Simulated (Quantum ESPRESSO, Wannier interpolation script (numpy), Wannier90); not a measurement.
# AlFe3: intrinsic Hall effects, part 2 of 3

How large a transverse current does the Berry curvature of AlFe3 drive, and how does it follow the filling?

Quantum ESPRESSO and Wannier90; PBE, plane waves, spinors with spin–orbit coupling; Wannier interpolation.

So far. Step 2 (SCF on spinors): The run ends ferromagnetic, in the typed pattern.

### Step 7. Check of the interpolation

Level of this step: PBE plane-wave DFT on spinors with spin-orbit coupling, PseudoDojo norm-conserving fully relativistic potentials; Wannier interpolation (Wannier90).

Before any sum the model is held against the path.

w.win reads:

```
(the same file with)
geninterp = true
```

Run with:

```console
> OMP_NUM_THREADS=1 postw90.x w > geninterp.out
```

Log:

```text
[excerpt: banners, tables of k-points and intermediate centres left out]
                                    SYSTEM
                                    ------
                              Lattice Vectors (Ang)
                    a_1     0.000000   2.887142   2.887142
                    a_2     2.887142   0.000000   2.887142
                    a_3     2.887142   2.887142   0.000000
                   Unit Cell Volume:      48.13207  (Ang^3)
                        Reciprocal-Space Vectors (Ang^-1)
                    b_1    -1.088132   1.088132   1.088132
                    b_2     1.088132  -1.088132   1.088132
                    b_3     1.088132   1.088132  -1.088132
 *----------------------------------------------------------------------------*
 |   Site       Fractional Coordinate          Cartesian Coordinate (Ang)     |
 +----------------------------------------------------------------------------+
 | al   1   0.00000   0.00000   0.00000   |    0.00000   0.00000   0.00000    |
 | fe   1   0.50000   0.50000   0.50000   |    2.88714   2.88714   2.88714    |
 | fe   2   0.25000   0.25000   0.25000   |    1.44357   1.44357   1.44357    |
 | fe   3   0.75000   0.75000   0.75000   |    4.33071   4.33071   4.33071    |
 *----------------------------------------------------------------------------*
 *-------------------------------- POSTW90 -----------------------------------*
 |  Number of Wannier Functions               :                62             |
 |  Number of electrons per state             :                 1             |
 |  Scissor shift applied to conduction bands :             0.000             |
 |  Number of valence bands                   :       not defined             |
 |  Fermi energy (eV)                         :             0.000             |
[... cut ...]
 |  Global interpolation k-points defined     :                 F             |
 *----------------------------------------------------------------------------*
 *----------------------------------------------------------------------------*
 *------------------------Generic Band Interpolation--------------------------*
 |  Compute Properties at given k-points      :                 T             |
 |  Calculate band gradients                  :                 F             |
 |  Write data into a single file             :                 T             |
 *----------------------------------------------------------------------------*
 *---------------------------------- K-MESH ----------------------------------*
 +----------------------------------------------------------------------------+
 |                    Distance to Nearest-Neighbour Shells                    |
 |                    ------------------------------------                    |
 |          Shell             Distance (Ang^-1)          Multiplicity         |
 |          -----             -----------------          ------------         |
 +----------------------------------------------------------------------------+
 | The b-vectors are chosen automatically                                     |
 | The following shells are used:                       1                     |
 +----------------------------------------------------------------------------+
 |                        Shell   # Nearest-Neighbours                        |
 |                        -----   --------------------                        |
 |                          1               8                                 |
 +----------------------------------------------------------------------------+
 | Completeness relation is fully satisfied [Eq. (B1), PRB 56, 12847 (1997)]  |
 +----------------------------------------------------------------------------+
 |                  b_k Vectors (Ang^-1) and Weights (Ang^2)                  |
 |                  ----------------------------------------                  |
 |            No.         b_k(x)      b_k(y)      b_k(z)        w_b           |
 |            ---        --------------------------------     --------        |
 +----------------------------------------------------------------------------+
 |                           b_k Directions (Ang^-1)                          |
 |                           -----------------------                          |
 |            No.           x           y           z                         |
 |            ---        --------------------------------                     |
 +----------------------------------------------------------------------------+
 Reading restart information from file w.chk :
 written on   at 22:10:36 ... done
 *---------------------------------------------------------------------------*
 |                      Generic Band Interpolation routines                  |
 *---------------------------------------------------------------------------*
 |                                All done.                                  |
 *---------------------------------------------------------------------------*
 *===========================================================================*
 *===========================================================================*
 All done: postw90 exiting
```

Wannier model against the run's bands. The electronic bands at the labelled points (eV, zero at the Fermi level; # counts the bands kept):

| point | #24 | #25 | #26 | #27 | #28 | #29 | #30 | #31 |
| --- | --- | --- | --- | --- | --- | --- | --- | --- |
| Γ | -0.88 | 0.94 | 0.96 | 0.99 | 1.66 | 1.66 | 1.78 | 1.78 |
| halfway | -0.85 | 0.30 | 0.30 | 0.68 | 1.30 | 1.59 | 1.64 | 1.83 |
| X | -0.91 | -0.72 | -0.72 | -0.21 | 0.01 | 0.02 | 0.45 | 0.93 |
| halfway | -0.72 | -0.67 | -0.28 | -0.20 | -0.13 | -0.06 | 0.72 | 0.74 |
| U | -0.66 | -0.57 | -0.45 | -0.15 | -0.04 | 0.37 | 0.57 | 1.16 |
| halfway | -0.53 | -0.41 | -0.36 | -0.32 | 0.28 | 0.29 | 0.32 | 1.28 |
| K | -0.66 | -0.57 | -0.46 | -0.15 | -0.04 | 0.37 | 0.58 | 1.14 |
| halfway | -0.70 | 0.08 | 0.36 | 0.49 | 1.52 | 1.52 | 1.58 | 1.59 |
| Γ | -0.88 | 0.94 | 0.96 | 0.99 | 1.66 | 1.66 | 1.78 | 1.78 |
| halfway | -0.82 | 0.41 | 0.48 | 0.49 | 1.41 | 1.60 | 1.61 | 1.72 |
| L | -0.92 | -0.48 | -0.25 | -0.07 | -0.05 | 1.40 | 1.40 | 1.68 |

The same for DFT:

| point | #24 | #25 | #26 | #27 | #28 | #29 | #30 | #31 |
| --- | --- | --- | --- | --- | --- | --- | --- | --- |
| Γ | -0.88 | 0.94 | 0.96 | 0.99 | 1.66 | 1.66 | 1.78 | 1.78 |
| X | -0.91 | -0.72 | -0.72 | -0.21 | 0.01 | 0.02 | 0.45 | 0.93 |
| U | -0.66 | -0.57 | -0.45 | -0.16 | -0.07 | 0.36 | 0.68 | 1.16 |
| K | -0.67 | -0.57 | -0.45 | -0.16 | -0.06 | 0.36 | 0.68 | 1.14 |
| Γ | -0.88 | 0.94 | 0.96 | 0.99 | 1.66 | 1.66 | 1.78 | 1.78 |
| L | -0.92 | -0.48 | -0.25 | -0.07 | -0.05 | 1.40 | 1.40 | 1.68 |

Read from the output:

```yaml
miss_along_the_path_near_the_fermi_energy_r_m_s: 0.0118 eV
miss_along_the_path_near_the_fermi_energy_largest: 0.1011 eV
```

### Step 8. Hall conductivity by postw90

postw90 sums the same curvature point by point at zero temperature, here on a coarse mesh as a check of size and sign.

w.win reads:

```
(the same file with)
berry = true
berry_task = ahc
berry_kmesh = 12 12 12
fermi_energy_min = 14.8445
fermi_energy_max = 16.8445
fermi_energy_step = 0.1
```

Run with:

```console
> OMP_NUM_THREADS=1 mpirun -n 4 postw90.x w > ahc.out
```

Log:

```text
[excerpt: banners, tables of k-points and intermediate centres left out]
                                    SYSTEM
                                    ------
                              Lattice Vectors (Ang)
                    a_1     0.000000   2.887142   2.887142
                    a_2     2.887142   0.000000   2.887142
                    a_3     2.887142   2.887142   0.000000
                   Unit Cell Volume:      48.13207  (Ang^3)
                        Reciprocal-Space Vectors (Ang^-1)
                    b_1    -1.088132   1.088132   1.088132
                    b_2     1.088132  -1.088132   1.088132
                    b_3     1.088132   1.088132  -1.088132
 *----------------------------------------------------------------------------*
 |   Site       Fractional Coordinate          Cartesian Coordinate (Ang)     |
 +----------------------------------------------------------------------------+
 | al   1   0.00000   0.00000   0.00000   |    0.00000   0.00000   0.00000    |
 | fe   1   0.50000   0.50000   0.50000   |    2.88714   2.88714   2.88714    |
 | fe   2   0.25000   0.25000   0.25000   |    1.44357   1.44357   1.44357    |
 | fe   3   0.75000   0.75000   0.75000   |    4.33071   4.33071   4.33071    |
 *----------------------------------------------------------------------------*
 *-------------------------------- POSTW90 -----------------------------------*
 |  Number of Wannier Functions               :                62             |
 |  Number of electrons per state             :                 1             |
 |  Scissor shift applied to conduction bands :             0.000             |
 |  Number of valence bands                   :       not defined             |
 |  Fermi energy     :      21 steps from   14.845 to   16.845 eV             |
[... cut ...]
 ==========    -1.2498    -1.2498 -1095.4567
 Fermi energy (ev):   15.8445
  Points triggering refinement:    0( 0.00%)
 AHC (S/cm)       x          y          z
 ==========    -1.0623    -1.0623  -351.7040
 Fermi energy (ev):   15.9445
  Points triggering refinement:    0( 0.00%)
 AHC (S/cm)       x          y          z
 ==========    -1.3788    -1.3788  -140.1784
 Fermi energy (ev):   16.0445
  Points triggering refinement:    6( 0.35%)
 AHC (S/cm)       x          y          z
 ==========    -1.4153    -1.4153   -57.2879
 Fermi energy (ev):   16.1445
  Points triggering refinement:    0( 0.00%)
 AHC (S/cm)       x          y          z
 ==========    -1.4910    -1.4910   -84.2855
 Fermi energy (ev):   16.2445
  Points triggering refinement:    0( 0.00%)
 AHC (S/cm)       x          y          z
 ==========    -1.3209    -1.3209  -288.1950
 Fermi energy (ev):   16.3445
  Points triggering refinement:    0( 0.00%)
 AHC (S/cm)       x          y          z
 ==========    -1.2935    -1.2935   -96.6511
 Fermi energy (ev):   16.4445
  Points triggering refinement:   32( 1.85%)
 AHC (S/cm)       x          y          z
 ==========    -1.0016    -1.0016 -6379.3126
 Fermi energy (ev):   16.5445
  Points triggering refinement:   16( 0.93%)
 AHC (S/cm)       x          y          z
 ==========    -1.3630    -1.3630  -191.2840
 Fermi energy (ev):   16.6445
  Points triggering refinement:   16( 0.93%)
 AHC (S/cm)       x          y          z
 ==========    -0.7600    -0.7600   240.6712
 Fermi energy (ev):   16.7445
  Points triggering refinement:    0( 0.00%)
 AHC (S/cm)       x          y          z
 ==========    -1.4124    -1.4124   -29.5914
 Fermi energy (ev):   16.8445
  Points triggering refinement:    0( 0.00%)
 AHC (S/cm)       x          y          z
 ==========    -1.3962    -1.3962   -46.9624
 *===========================================================================*
 *===========================================================================*
 All done: postw90 exiting
```

T = 0 K, mesh [12, 12, 12]. Table of anomalous Hall conductivity, xy by shift of the Fermi energy, zero at the Fermi energy typed for the model:

| shift of the Fermi energy (eV) | anomalous Hall conductivity, xy (S/cm) |
| --- | --- |
| -1.000 | -21.5 |
| -0.900 | 2223 |
| -0.800 | -516 |
| -0.700 | -244 |
| -0.600 | -1582 |
| -0.500 | -527 |
| -0.400 | -522 |
| -0.300 | -307 |
| -0.200 | -453 |
| -0.100 | -1096 |
| 0.000 | -352 |
| 0.100 | -140 |
| 0.200 | -57.3 |
| 0.300 | -84.3 |
| 0.400 | -288 |
| 0.500 | -96.7 |
| 0.600 | -6379 |
| 0.700 | -191 |
| 0.800 | 241 |
| 0.900 | -29.6 |
| 1.000 | -47 |

The scan is centred on the Fermi energy typed for the model. At zero temperature and on this coarse mesh it is a rough check: at zero shift it gives (-1, -1, -352) S/cm, and the dense sum at 300 K, made further on, gives (0, 0, -593) at a Fermi energy moved by -29 meV.

(Part 2 of 3 ends here.)

[Logs and program files are shortened in this print: banners, set-up blocks, solver, clock and traceback lines can be left out without a mark of their own.]

[Logs are printed without paths, hosts, clocks, repeated set-up lines and the standing remarks that a program may print on its own settings, such as how far it seeks lower states.]

[Hosts, paths, dates, database ids (printed as entryN), source tags and the programs' standing remarks are cut or masked in the printed files.]

[Where a cell is said to come from a database of computed structures, the database is the Materials Project.]

[Lattice constants of own cells that a recipe calls measured were typed without a cited source.]

[This study's Quantum ESPRESSO runs used version 7.5.]
